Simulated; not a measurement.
# Sr2RuO4: which magnetic order is lowest

Wanted: the moments of Sr2RuO4 and the energy of each order that was tried.

Calculated with an electronic-structure code; PBEsol with U = 1.6 eV on Ru d; plane-wave spin-polarised DFT, collinear, default PAW files, self-consistent single point.

Most raw output is cut from this account.

## Step 1: The starting structure

The structure is tetragonal, space group I4/mmm (No. 139). Conventional cell: a = 3.871 Å, b = 3.871 Å, c = 12.702 Å, α = 90.00°, β = 90.00°, γ = 90.00°. Nearest to Sr lie 9 O at 2.42 to 2.75 Å. Nearest to Ru lie 6 O at 1.94 to 2.07 Å. Nearest to O lie 2 Ru at 1.94 Å and 4 Sr at 2.68 Å. Nearest to O lie 1 Ru at 2.07 Å and 5 Sr at 2.42 to 2.75 Å. Farther neighbours and most contacts between anions are not listed.

Coordinates:

```cif
data_structure
_symmetry_space_group_name_H-M 'P 1'
_symmetry_Int_Tables_number 1
_cell_length_a 6.9157
_cell_length_b 6.9157
_cell_length_c 6.9157
_cell_angle_alpha 147.495
_cell_angle_beta 147.495
_cell_angle_gamma 46.631
_cell_volume 95.17
loop_
_atom_site_label
_atom_site_type_symbol
_atom_site_fract_x
_atom_site_fract_y
_atom_site_fract_z
_atom_site_occupancy
Sr1 Sr 0.35380 0.35380 0.00000 1
Sr2 Sr 0.64620 0.64620 0.00000 1
Ru3 Ru 0.00000 0.00000 0.00000 1
O4 O 0.50000 0.00000 0.50000 1
O5 O 0.00000 0.50000 0.50000 1
O6 O 0.16300 0.16300 0.00000 1
O7 O 0.83700 0.83700 0.00000 1
```

## Step 2: Run 1 (ferro +)

A self-consistent run from these starting moments shows which magnetic state they lead to.

All moments start parallel, the simplest order.

input.yaml

```yaml
crystal:
  lattice:
    - [-1.9355, 1.9355, 6.351]
    - [1.9355, -1.9355, 6.351]
    - [1.9355, 1.9355, -6.351]
  atoms:
    - { symbol: Sr, position: [0.3538, 0.3538, 0.0] }
    - { symbol: Sr, position: [0.6462, 0.6462, 0.0] }
    - { symbol: Ru, position: [0.0, 0.0, 0.0], spin: 2.0 }
    - { symbol: O, position: [0.5, 0.0, 0.5] }
    - { symbol: O, position: [0.0, 0.5, 0.5] }
    - { symbol: O, position: [0.163, 0.163, 0.0] }
    - { symbol: O, position: [0.837, 0.837, 0.0] }
magnetization:
  spin_polarized: true
kpoints:
  mp_grid: { grid: [12, 12, 12] }
hamiltonian:
  xc: pbesol
  hubbard:
    sites: [{ species: Ru, l: d, u_eff: 1.6 }]
    projectors: ortho-atomic
scf:
  occupations: { method: fermi_dirac, width: 0.05 }
checkpoint:
  write: ground.run
  compress: false
  write_wavefunctions: false
  write_every: 100000
```

Started as:

```
$ dft run input.yaml --threads 4 --pin off --max-ram 8192MiB --backend cpu --events-out ev --progress --plain --runs-dir out
```

Wall time 2.6 min (4 threads of Arm Neoverse V2, shared host); peak memory 2.6 GiB.

Site moment by atom:

```tsv
atom	site moment (μB)
Sr1	0.003
Sr2	0.003
Ru3	0.932
O4	0.194
O5	0.194
O6	0.034
O7	0.034
```

The run ends ferromagnetic, with moments up to 0.932 μB.

## Step 3: Order 2, typed as antiferro q=(0,0,1/2) +−

Wavevectors q are in fractions of the reciprocal vectors of the first cell as typed.

Now an order with opposed moments, at the same cutoff and smearing.

The shells start from the occupation matrices of the lowest run so far, in the hope that the orders share one orbital state.

This order needs a doubled cell of 14 atoms.

input.yaml

```yaml
crystal:
  lattice:
    - [-1.9355, 1.9355, 6.351]
    - [1.9355, -1.9355, 6.351]
    - [3.871, 3.871, -12.702]
  atoms:
    - { symbol: Sr, position: [0.3538, 0.3538, 0.0] }
    - { symbol: Sr, position: [0.3538, 0.3538, 0.5] }
    - { symbol: Sr, position: [0.6462, 0.6462, 0.0] }
    - { symbol: Sr, position: [0.6462, 0.6462, 0.5] }
    - { symbol: Ru, position: [0.0, 0.0, 0.0], spin: 2.0 }
    - { symbol: Ru, position: [0.0, 0.0, 0.5], spin: -2.0 }
    - { symbol: O, position: [0.5, 0.0, 0.25] }
    - { symbol: O, position: [0.5, 0.0, 0.75] }
    - { symbol: O, position: [0.0, 0.5, 0.25] }
    - { symbol: O, position: [0.0, 0.5, 0.75] }
    - { symbol: O, position: [0.163, 0.163, 0.0] }
    - { symbol: O, position: [0.163, 0.163, 0.5] }
    - { symbol: O, position: [0.837, 0.837, 0.0] }
    - { symbol: O, position: [0.837, 0.837, 0.5] }
magnetization:
  spin_polarized: true
kpoints:
  mp_grid: { grid: [12, 12, 6] }
hamiltonian:
  xc: pbesol
  hubbard:
    occupation_matrices:
      a2_more:
        matrix:
          - [0.4598, 0.0, 0.0, 0.0, 0.0]
          - [0.0, 0.9822, 0.0, 0.0, 0.0]
          - [0.0, 0.0, 0.9822, 0.0, 0.0]
          - [0.0, 0.0, 0.0, 0.4079, 0.0]
          - [0.0, 0.0, 0.0, 0.0, 0.9598]
      a2_less:
        matrix:
          - [0.4247, 0.0, 0.0, 0.0, 0.0]
          - [0.0, 0.6213, 0.0, 0.0, 0.0]
          - [0.0, 0.0, 0.6213, 0.0, 0.0]
          - [0.0, 0.0, 0.0, 0.3915, 0.0]
          - [0.0, 0.0, 0.0, 0.0, 0.5653]
    sites:
      - { site: 4, l: d, u_eff: 1.6, starting_ns: [{ spin: up, occupation_matrix: a2_more }, { spin: down, occupation_matrix: a2_less }] }
      - { site: 5, l: d, u_eff: 1.6, starting_ns: [{ spin: up, occupation_matrix: a2_less }, { spin: down, occupation_matrix: a2_more }] }
    projectors: ortho-atomic
scf:
  occupations: { method: fermi_dirac, width: 0.05 }
  lower_state_search: "off"
checkpoint:
  write: ground.run
  compress: false
  write_wavefunctions: false
  write_every: 100000
```

The job ended after 75 s (4 threads; peak memory 3 GiB; 4.9 min of CPU time).

Site moment by atom:

```tsv
atom	site moment (μB)
Sr1	0.000
Sr2	0.000
Sr3	0.000
Sr4	0.000
Ru5	0.533
Ru6	-0.533
O7	0.000
O8	0.000
O9	0.000
O10	0.000
O11	0.018
O12	-0.018
O13	0.018
O14	-0.018
```

The run ends antiferromagnetic, with moments up to 0.533 μB, 3.96 meV an atom above the first run in free energy.

## Step 4: Run 3 (antiferro q=(0,1/2,0) +−)

The density is converged from the given moments; the state reached depends on that start.

The shells start from the occupation matrices of the lowest run so far, in the hope that the orders share one orbital state.

This order needs a doubled cell of 14 atoms.

This run holds the same structure in another cell (b 6.916 → 13.831 Å, c 13.831 → 6.916 Å).

input.yaml, the sections that differ from step 3:

```yaml
crystal:
  lattice:
    - [-1.9355, 1.9355, 6.351]
    - [3.871, -3.871, 12.702]
    - [1.9355, 1.9355, -6.351]
  atoms:
    - { symbol: Sr, position: [0.3538, 0.1769, 0.0] }
    - { symbol: Sr, position: [0.3538, 0.6769, 0.0] }
    - { symbol: Sr, position: [0.6462, 0.3231, 0.0] }
    - { symbol: Sr, position: [0.6462, 0.8231, 0.0] }
    - { symbol: Ru, position: [0.0, 0.0, 0.0], spin: 2.0 }
    - { symbol: Ru, position: [0.0, 0.5, 0.0], spin: -2.0 }
    - { symbol: O, position: [0.5, 0.0, 0.5] }
    - { symbol: O, position: [0.5, 0.5, 0.5] }
    - { symbol: O, position: [0.0, 0.25, 0.5] }
    - { symbol: O, position: [0.0, 0.75, 0.5] }
    - { symbol: O, position: [0.163, 0.0815, 0.0] }
    - { symbol: O, position: [0.163, 0.5815, 0.0] }
    - { symbol: O, position: [0.837, 0.4185, 0.0] }
    - { symbol: O, position: [0.837, 0.9185, 0.0] }
kpoints:
  mp_grid: { grid: [12, 6, 12] }
# magnetization, hamiltonian, scf, checkpoint: as in step 3
```

It took 1.8 min on 4 threads; peak memory 4.4 GiB; 7.2 min of CPU time.

Site moment by atom:

```tsv
atom	site moment (μB)
Sr1	0.000
Sr2	0.000
Sr3	0.000
Sr4	0.000
Ru5	0.845
Ru6	-0.845
O7	0.192
O8	-0.192
O9	0.000
O10	0.000
O11	0.033
O12	-0.033
O13	-0.033
O14	0.033
```

The run ends antiferromagnetic, with moments up to 0.845 μB, 1.72 meV an atom above the first run in free energy.

## Step 5: Ranking

Lowest of the starts tried; no proof of the ground state. Ranking, by row:

```tsv
typed order	final state	order kept	energy over the lowest (meV an atom)	energy (meV a magnetic atom)	largest moment (μB)	net moment (μB a cell)	atoms
ferro +	ferromagnetic	yes	0	0	0.932	1.827	7
antiferro q=(0,1/2,0) +-	antiferromagnetic	yes	1.719	12.04	0.845	0	14
antiferro q=(0,0,1/2) +-	antiferromagnetic	yes	3.96	27.72	0.533	0	14
```

## Step 6: Against a Heisenberg model

Couplings from a run on the lowest state (constrained moments), for some of the shells:

```tsv
pair	distance (Å)	mean J (meV)	range within the shell (meV)
Ru–Ru	3.87	0.0151	0
Ru–Ru	5.47	1.17	0
Ru–Ru	6.92	0.0646	0
Ru–Ru	7.74	-14.7	0
Ru–Ru	8.66	2.65	0
Ru–Ru	8.82	0.0407	0
Ru–Ru	10.38	-0.0169	0
Ru–Ru	10.95	-3.32	0
```

With E = −Σ J e·e over ordered pairs, summed pair by pair out to 11.61 Å, the orders cost (meV a magnetic atom):

```tsv
typed order	self-consistent	from the couplings
ferro +	0.0	0.0
antiferro q=(0,1/2,0) +-	12.0	48.1
antiferro q=(0,0,1/2) +-	27.7	76.5
```

## Step 7: What came out

| Quantity | Value |
| --- | --- |
| lowest state found | ferromagnetic (typed ferro +) |
| largest site moment in that state | 0.932 μB |
| net moment a cell in that state | 1.83 μB |
| next state | antiferromagnetic, 12.0 meV a magnetic atom higher |

**Reading.** Of the runs that finished, the ferromagnetic state from the start «ferro +» lies lowest, with moments up to 0.932 μB, 12 meV a magnetic atom below the next, an antiferromagnetic state. A coupling run on the lowest state with moments reads a negative rotation (-75 meV a cell at q = (0.17, -0.25, -0.50) of its cell, a point of a coarse mesh), so another order, collinear or not, may lie lower; for orders in the ranking the self-consistent energies outweigh this reading. The couplings rank the orders as the self-consistent runs do, but miss their sizes by more than the largest.

**Limits.** Only free energies at a smearing of 0.05 eV are compared; with states at the Fermi level the differences shift at zero width. Only the starts of this study were tried; further patterns, canted and longer-period orders are not in the ranking. The cell is a database entry; whether it is the phase that this substance takes at low temperature was not checked, so the results belong to this structure alone. The self-consistent state leaves out spin–orbit coupling, though moments sit on 4d or 5d atoms.

[Logs and program files are shortened in this print: banners, set-up blocks, solver, clock and traceback lines can be left out without a mark of their own.]

[Logs are printed without paths, hosts, clocks, repeated set-up lines and the standing remarks that a program may print on its own settings, such as how far it seeks lower states.]

[Hosts, paths, dates, database ids (printed as entryN), source tags and the programs' standing remarks are cut or masked in the printed files.]

[Where a cell is said to come from a database of computed structures, the database is the Materials Project.]
